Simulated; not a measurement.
The crystal is GeSe (Pnma).

The database entry behind the starting cell differs from later determinations by our own check (about 0.3 % short), so it need not match the best structure at ambient conditions.

```
Ge Se
1.0
    10.79000    0.00000    0.00000
     0.00000    3.82000    0.00000
     0.00000    0.00000    4.38000
Ge Se
4 4
Cartesian
  1.3056 2.8650 3.9157
  6.7006 2.8650 2.6543
  4.0894 0.9550 1.7257
  9.4844 0.9550 0.4643
  9.1931 2.8650 2.1769
  3.7981 2.8650 0.0131
  6.9919 0.9550 4.3669
  1.5969 0.9550 2.2031
```

The cell and positions come from the Crystallography Open Database and are kept as given unless a step says otherwise. PAW set soft_2, made with PBE.

Gaps computed with an electronic-structure code without a self-energy: LDA 0.58 eV, PBE 0.64 eV, PBE+SOC 0.61 eV and PBE0 1.71 eV.

**Question.** Estimate the G0W0@PBE gap with 2×4×4 mesh, 1073 empty bands, screening to 190 eV, default PAW files.

About 1.07 eV: on its mesh the run moves the gap from 0.73 eV by +0.43 eV, and the mesh misses the edges by 0.10 eV. Among the scalar-relativistic levels given, PBE is nearest (−0.43 eV). Bands and cutoff are finite, so the gap is not at the basis limit. The miss can reach some tenths of an eV and take either sign; the mesh is an error of its own. The 2×4×4 mesh is coarse for this cell (its supercell is 15 Å along the shortest edge). The RPA ε∞ on it, from the PBE start, is 13.15, 14.09 and 21.59; such meshes misread the long-range screening, most where the gap is narrow. The many-body steps are scalar-relativistic: spin-orbit coupling is not in them.

Measured cost of this study's runs, whether or not they are used above (GeSe, 8 atoms, cutoff 420 eV), all on 1 × NVIDIA H100 80GB HBM3 (shared by up to 6 runs) with 3 threads of AMD EPYC 7R13 (Zen 3), shared host:

| run | level | k-mesh | empty bands | screening cutoff | frequencies | wall time |
| --- | --- | --- | --- | --- | --- | --- |
| SCF and bands | PBE | 2×6×6 | – | – | – | 4.3 s |
| G0W0 | PBE | 2×4×4 | 1073 | 190 eV | contour deformation | 2.6 min |
| SCF and bands | PBE, spin-orbit | 2×6×6 | – | – | – | 12 s |
| SCF and bands | PBE0 | 2×4×4 | – | – | – | 47 s |
| SCF and bands | LDA | 2×6×6 | – | – | – | 9.2 s |

[Paths, hosts, dates, memory and timing lines, banners, echoed tables and standing remarks are left out of the program output.]

[Logs are printed without paths, hosts, clocks, repeated set-up lines and the standing remarks that a program may print on its own settings, such as how far it seeks lower states.]

[Runs of the session that timed out or met a known fault of the program may be left out.]

[Cells called generated may have been cut or substituted from an entry of the Crystallography Open Database or the Materials Project.]

[Hosts, paths, dates, database ids (printed as entryN), source tags and the programs' standing remarks are cut or masked in the printed files.]
